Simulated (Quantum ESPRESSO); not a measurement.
## CoS2 monolayer: does it carry moments?

Several magnetic starts are tried on CoS2 monolayer.

Method: PBE with U = 2.8 eV on Co d, ortho-atomic projectors; plane waves, U on orthogonalised atomic orbitals unless named otherwise, collinear spin, no spin–orbit coupling, in Quantum ESPRESSO 7.5.

### 1. Set-up

The cell holds 3 atoms: 1 Co and 2 S. Cell: a = 3.210 Å, b = 3.210 Å, c = 17.539 Å, α = 90.0°, β = 90.0°, γ = 120.0°. It derives from CoS2. one layer cut from the bulk crystal, unrelaxed, 15 A of vacuum. Vacuum lies along c.

The cell comes from a database of computed structures, and need not be the one that the compound takes in experiment.

### 2. Probe run

One run in the crystal's own cell, under PBE with U = 2.8 eV on Co d, ortho-atomic projectors, Quantum ESPRESSO with GBRV potentials, shows which elements keep a moment. Transition or f elements with 0.3 μB or more enter the spin model; moments induced on other atoms do not.

The input, pw.in:

```
&control
  calculation = 'scf'
  prefix = 'pw'
  outdir = './tmp/'
  pseudo_dir = './pseudo/'
  verbosity = 'low'
/
&system
  ibrav = 0
  nat = 3
  ntyp = 2
  ecutwfc = 45
  ecutrho = 360
  nbnd = 25
  occupations = 'smearing'
  smearing = 'fd'
  degauss = 0.00367493
  nspin = 2
  starting_magnetization(1) = 0.1765
/
&electrons
  conv_thr = 7.5e-09
  electron_maxstep = 120
  mixing_beta = 0.3
  mixing_mode = 'plain'
/
ATOMIC_SPECIES
  Co 58.9332 Co.upf
  S 32.0600 S.upf
CELL_PARAMETERS angstrom
  3.20972600 0.00000000 0.00000000
  -1.60486300 2.77970400 0.00000000
  0.00000000 0.00000000 17.53873500
ATOMIC_POSITIONS crystal
  Co 0.00000000 0.00000000 0.50000000
  S 0.33333300 0.66666700 0.57237500
  S 0.66666700 0.33333300 0.42762500
K_POINTS automatic
  9 9 1 0 0 0
HUBBARD {ortho-atomic}
U Co-3d 2.8
```

Started as:

```
$ OMP_NUM_THREADS=1 mpirun -n 4 pw.x -nk 4 -in pw.in > pw.out
```

What it wrote:

```text
Program PWSCF v.7.5 starts
[...]
unit-cell volume          =    1055.9938 (a.u.)^3
     number of atoms/cell      =            3
[...]
number of electrons       =        29.00
     number of Kohn-Sham states=           25
     kinetic-energy cutoff     =      45.0000  Ry
     charge density cutoff     =     360.0000  Ry
     scf convergence threshold =      7.5E-09
[...]
Exchange-correlation=  SLA  PW   PBX  PBC
[...]
Hubbard projectors: ortho-atomic
     Hubbard parameters of DFT+U (Dudarev formulation) in eV:
[...]
atomic species   magnetization
[...]
12 Sym. Ops., with inversion, found
[...]
number of k points=    12  Fermi-Dirac smearing, width (Ry)=  0.0037
[...]
Number of occupied Hubbard levels =    7.0000
     Atomic wfc used for Hubbard projectors are orthogonalized
[...]
iteration #  1     ecut=    45.00 Ry     beta= 0.30
[...]
Number of occupied Hubbard levels =    5.0313
[...]
total energy              =    -344.05161455 Ry
     estimated scf accuracy    <       7.52703026 Ry
     total magnetization       =     3.68 Bohr mag/cell
     absolute magnetization    =     3.69 Bohr mag/cell
     iteration #  2     ecut=    45.00 Ry     beta= 0.30
[...]
total energy              =    -345.62277016 Ry
     estimated scf accuracy    <      12.85077176 Ry
     total magnetization       =     0.26 Bohr mag/cell
     absolute magnetization    =     0.30 Bohr mag/cell
     iteration #  3     ecut=    45.00 Ry     beta= 0.30
[...]
total energy              =    -346.49605183 Ry
     estimated scf accuracy    <       0.16825949 Ry
     total magnetization       =     1.55 Bohr mag/cell
     absolute magnetization    =     1.91 Bohr mag/cell
[...]
total energy              =    -346.59420545 Ry
[...]
iteration # 22     ecut=    45.00 Ry     beta= 0.30
[...]
total energy              =    -346.59420550 Ry
     estimated scf accuracy    <       0.00000001 Ry
     total magnetization       =    -0.00 Bohr mag/cell
     absolute magnetization    =     0.00 Bohr mag/cell
     iteration # 23     ecut=    45.00 Ry     beta= 0.30
[...]
Magnetic moment per site  (integrated on atomic sphere of radius R)
     atom   1 (R=0.289)  charge= 15.1249  magn= -0.0000
     atom   2 (R=0.289)  charge=  3.5964  magn= -0.0001
     atom   3 (R=0.289)  charge=  3.5964  magn= -0.0001
     End of self-consistent calculation
     =================== HUBBARD OCCUPATIONS ===================
     ------------------------ ATOM    1 ------------------------
     Tr[ns(  1)] (up, down, total) =   3.87807  3.87807  7.75614
     Atomic magnetic moment for atom   1 =   0.00000
     SPIN  1
     eigenvalues:
       0.530  0.530  0.930  0.930  0.956
     eigenvectors (columns):
       0.000  0.000  0.000 -0.000 -1.000
      -0.733  0.382  0.181 -0.533  0.000
[...]
occupation matrix ns (before diag.):
[...]
SPIN  2
     eigenvalues:
[...]
eigenvectors (columns):
[...]
occupation matrix ns (before diag.):
[...]
0.000 -0.000 -0.186  0.804 -0.000
       0.000 -0.186  0.000 -0.000  0.804
     Number of occupied Hubbard levels =    7.7561
 ------ SPIN UP ------------
          k = 0.0000 0.0000 0.0000 (  5459 PWs)   bands (ev):
   -95.8057 -59.1231 -59.1231 -59.0975 -16.0692 -14.1746  -6.7621  -4.9522
    -4.9522  -3.4135  -3.4135  -2.6290  -2.4726  -0.8874  -0.8873   1.4782
     1.4782   3.8402   4.1976   4.8663   5.5889   6.5195   7.3872   8.0293
     8.0294
          k = 0.0000 0.1283 0.0000 (  5417 PWs)   bands (ev):
[...]
8.5955
          k = 0.0000 0.2566 0.0000 (  5411 PWs)   bands (ev):
[...]
8.8034
[...]
------ SPIN DOWN ----------
[...]
k = 0.2222 0.5132 0.0000 (  5353 PWs)   bands (ev):
[...]
9.3910
          k = 0.3333 0.5774 0.0000 (  5376 PWs)   bands (ev):
[...]
-6.4425  -4.5572  -4.0194  -4.0194  -3.2299  -2.3415  -2.3415   0.3450
     0.3450   5.7881   7.3072   7.3072   8.5646   9.5509   9.5509   9.7595
    10.6420
     the Fermi energy is    -1.7493 ev
!    total energy              =    -346.59420552 Ry
     estimated scf accuracy    <          3.3E-09 Ry
     smearing contrib. (-TS)   =      -0.00129714 Ry
     internal energy E=F+TS    =    -346.59290838 Ry
     The total energy is F=E-TS. E is the sum of the following terms:
     one-electron contribution =   -1433.38642941 Ry
     hartree contribution      =     718.42702296 Ry
     xc contribution           =     -49.52004380 Ry
     ewald contribution        =     417.74882507 Ry
     Hubbard energy            =       0.13771681 Ry
     total magnetization       =    -0.00 Bohr mag/cell
     absolute magnetization    =     0.00 Bohr mag/cell
     convergence has been achieved in  23 iterations
=------------------------------------------------------------------------------=
   JOB DONE.
=------------------------------------------------------------------------------=
```

Elapsed: 39 s, on 4 MPI ranks of Arm Neoverse V2, shared host; peak memory 0.91 GiB.

No atom keeps a moment above 0.05 μB.

The run ends non-magnetic; no element reaches 0.3 μB.

### 3. Parallel start

The parallel start is run again with a narrower occupation width, which is kinder to small moments.

Changes to pw.in since step 2:

```diff
@@ -16,3 +16,3 @@
   smearing = 'fd'
-  degauss = 0.00367493
+  degauss = 0.00293995
   nspin = 2
```

What it wrote:

```text
[banner, memory and clock lines left out]
Program PWSCF v.7.5 starts
[...]
unit-cell volume          =    1055.9938 (a.u.)^3
     number of atoms/cell      =            3
[...]
number of electrons       =        29.00
     number of Kohn-Sham states=           25
     kinetic-energy cutoff     =      45.0000  Ry
     charge density cutoff     =     360.0000  Ry
     scf convergence threshold =      7.5E-09
[...]
Exchange-correlation=  SLA  PW   PBX  PBC
[...]
Hubbard projectors: ortho-atomic
     Hubbard parameters of DFT+U (Dudarev formulation) in eV:
[...]
atomic species   magnetization
[...]
12 Sym. Ops., with inversion, found
[...]
number of k points=    12  Fermi-Dirac smearing, width (Ry)=  0.0029
[...]
Number of occupied Hubbard levels =    7.0000
     Atomic wfc used for Hubbard projectors are orthogonalized
[...]
iteration #  1     ecut=    45.00 Ry     beta= 0.30
[...]
Number of occupied Hubbard levels =    5.0316
[...]
total energy              =    -344.05289870 Ry
     estimated scf accuracy    <       7.52386794 Ry
     total magnetization       =     3.69 Bohr mag/cell
     absolute magnetization    =     3.70 Bohr mag/cell
     iteration #  2     ecut=    45.00 Ry     beta= 0.30
[...]
total energy              =    -345.62233721 Ry
     estimated scf accuracy    <      12.84692518 Ry
     total magnetization       =     0.26 Bohr mag/cell
     absolute magnetization    =     0.30 Bohr mag/cell
     iteration #  3     ecut=    45.00 Ry     beta= 0.30
[...]
total energy              =    -346.49562004 Ry
     estimated scf accuracy    <       0.16828694 Ry
     total magnetization       =     1.55 Bohr mag/cell
     absolute magnetization    =     1.90 Bohr mag/cell
[...]
total energy              =    -346.59397210 Ry
[...]
iteration # 24     ecut=    45.00 Ry     beta= 0.30
[...]
total energy              =    -346.59397212 Ry
     estimated scf accuracy    <       0.00000001 Ry
     total magnetization       =     0.00 Bohr mag/cell
     absolute magnetization    =     0.00 Bohr mag/cell
     iteration # 25     ecut=    45.00 Ry     beta= 0.30
[...]
Magnetic moment per site  (integrated on atomic sphere of radius R)
     atom   1 (R=0.289)  charge= 15.1251  magn=  0.0000
     atom   2 (R=0.289)  charge=  3.5964  magn=  0.0002
     atom   3 (R=0.289)  charge=  3.5964  magn=  0.0002
     End of self-consistent calculation
     =================== HUBBARD OCCUPATIONS ===================
     ------------------------ ATOM    1 ------------------------
     Tr[ns(  1)] (up, down, total) =   3.87818  3.87819  7.75637
     Atomic magnetic moment for atom   1 =  -0.00001
     SPIN  1
     eigenvalues:
       0.530  0.530  0.931  0.931  0.957
     eigenvectors (columns):
       0.000  0.000  0.000 -0.000 -1.000
      -0.733  0.382  0.181 -0.533  0.000
[...]
occupation matrix ns (before diag.):
[...]
SPIN  2
     eigenvalues:
[...]
eigenvectors (columns):
[...]
occupation matrix ns (before diag.):
[...]
0.000 -0.000 -0.186  0.803 -0.000
       0.000 -0.186  0.000 -0.000  0.803
     Number of occupied Hubbard levels =    7.7564
 ------ SPIN UP ------------
          k = 0.0000 0.0000 0.0000 (  5459 PWs)   bands (ev):
   -95.8049 -59.1231 -59.1231 -59.0949 -16.0705 -14.1759  -6.7630  -4.9525
    -4.9525  -3.4132  -3.4132  -2.6295  -2.4734  -0.8889  -0.8889   1.4779
     1.4779   3.8403   4.1976   4.8663   5.5882   6.5194   7.3870   8.0282
     8.0282
          k = 0.0000 0.1283 0.0000 (  5417 PWs)   bands (ev):
[...]
8.5943
          k = 0.0000 0.2566 0.0000 (  5411 PWs)   bands (ev):
[...]
8.8032
[...]
------ SPIN DOWN ----------
[...]
k = 0.2222 0.5132 0.0000 (  5353 PWs)   bands (ev):
[...]
9.3911
          k = 0.3333 0.5774 0.0000 (  5376 PWs)   bands (ev):
[...]
-6.4432  -4.5580  -4.0194  -4.0194  -3.2297  -2.3414  -2.3414   0.3451
     0.3451   5.7877   7.3069   7.3069   8.5644   9.5506   9.5507   9.7589
    10.6419
     the Fermi energy is    -1.7490 ev
!    total energy              =    -346.59397212 Ry
     estimated scf accuracy    <          2.7E-09 Ry
     smearing contrib. (-TS)   =      -0.00082945 Ry
     internal energy E=F+TS    =    -346.59314267 Ry
     The total energy is F=E-TS. E is the sum of the following terms:
     one-electron contribution =   -1433.38619789 Ry
     hartree contribution      =     718.42671470 Ry
     xc contribution           =     -49.52009155 Ry
     ewald contribution        =     417.74882507 Ry
     Hubbard energy            =       0.13760701 Ry
     total magnetization       =     0.00 Bohr mag/cell
     absolute magnetization    =     0.00 Bohr mag/cell
     convergence has been achieved in  25 iterations
```

The job ended after 42 s (4 MPI ranks; peak memory 0.91 GiB; 2.8 min of CPU time).

No atom keeps a moment above 0.05 μB.

The run ends non-magnetic.

### 4. Compensated q=(0,1/2,0) +− start

Some crystals lose a parallel moment but keep an opposed one, so this pattern is tried.

The input, pw.in:

```
&control
  calculation = 'scf'
  prefix = 'pw'
  outdir = './tmp/'
  pseudo_dir = './pseudo/'
  verbosity = 'low'
/
&system
  ibrav = 0
  nat = 6
  ntyp = 3
  ecutwfc = 45
  ecutrho = 360
  nbnd = 41
  occupations = 'smearing'
  smearing = 'fd'
  degauss = 0.00293995
  nspin = 2
  starting_magnetization(1) = 0.1765
  starting_magnetization(2) = -0.1765
/
&electrons
  conv_thr = 1.5e-08
  electron_maxstep = 120
  mixing_beta = 0.3
  mixing_mode = 'plain'
/
ATOMIC_SPECIES
  Co1 58.9332 Co.upf
  Co2 58.9332 Co.upf
  S 32.0600 S.upf
CELL_PARAMETERS angstrom
  3.20972600 0.00000000 0.00000000
  -3.20972600 5.55940800 0.00000000
  0.00000000 0.00000000 17.53873500
ATOMIC_POSITIONS crystal
  Co1 0.00000000 0.00000000 0.50000000
  Co2 0.00000000 0.50000000 0.50000000
  S 0.33333300 0.33333350 0.57237500
  S 0.33333300 0.83333350 0.57237500
  S 0.66666700 0.16666650 0.42762500
  S 0.66666700 0.66666650 0.42762500
K_POINTS automatic
  10 5 1 0 0 0
HUBBARD {ortho-atomic}
U Co1-3d 2.8
U Co2-3d 2.8
```

What it wrote:

```text
[banner, memory and clock lines left out]
Program PWSCF v.7.5 starts
[...]
unit-cell volume          =    2111.9877 (a.u.)^3
     number of atoms/cell      =            6
[...]
number of electrons       =        58.00
     number of Kohn-Sham states=           41
     kinetic-energy cutoff     =      45.0000  Ry
     charge density cutoff     =     360.0000  Ry
[...]
The total energy is F=E-TS. E is the sum of the following terms:
     one-electron contribution =   -2866.77522116 Ry
     hartree contribution      =    1436.85625658 Ry
     xc contribution           =     -99.04013172 Ry
     ewald contribution        =     835.49765013 Ry
     Hubbard energy            =       0.27555284 Ry
     total magnetization       =     0.00 Bohr mag/cell
     absolute magnetization    =     0.00 Bohr mag/cell
     convergence has been achieved in  27 iterations
[key lines of the parts left out:]
!    total energy              =    -693.18762121 Ry
the Fermi energy is    -1.7476 ev
```

Elapsed: 3.7 min, on 4 MPI ranks; peak memory 1.9 GiB; 15 min of CPU time.

No atom keeps a moment above 0.05 μB.

The run ends non-magnetic.

### 5. What came out

```yaml
start_parallel: non-magnetic
start_compensated_q_0_1_over_2_0: non-magnetic
```

**Reading.** CoS2 monolayer keeps no moment at this level from any start that finished.

[Logs and program files are shortened in this print: banners, set-up blocks, solver, clock and traceback lines can be left out without a mark of their own.]

[Logs are printed without paths, hosts, clocks, repeated set-up lines and the standing remarks that a program may print on its own settings, such as how far it seeks lower states.]

[Hosts, paths, dates, database ids (printed as entryN), source tags and the programs' standing remarks are cut or masked in the printed files.]

[Where a cell is said to come from a database of computed structures, the database is the Materials Project.]
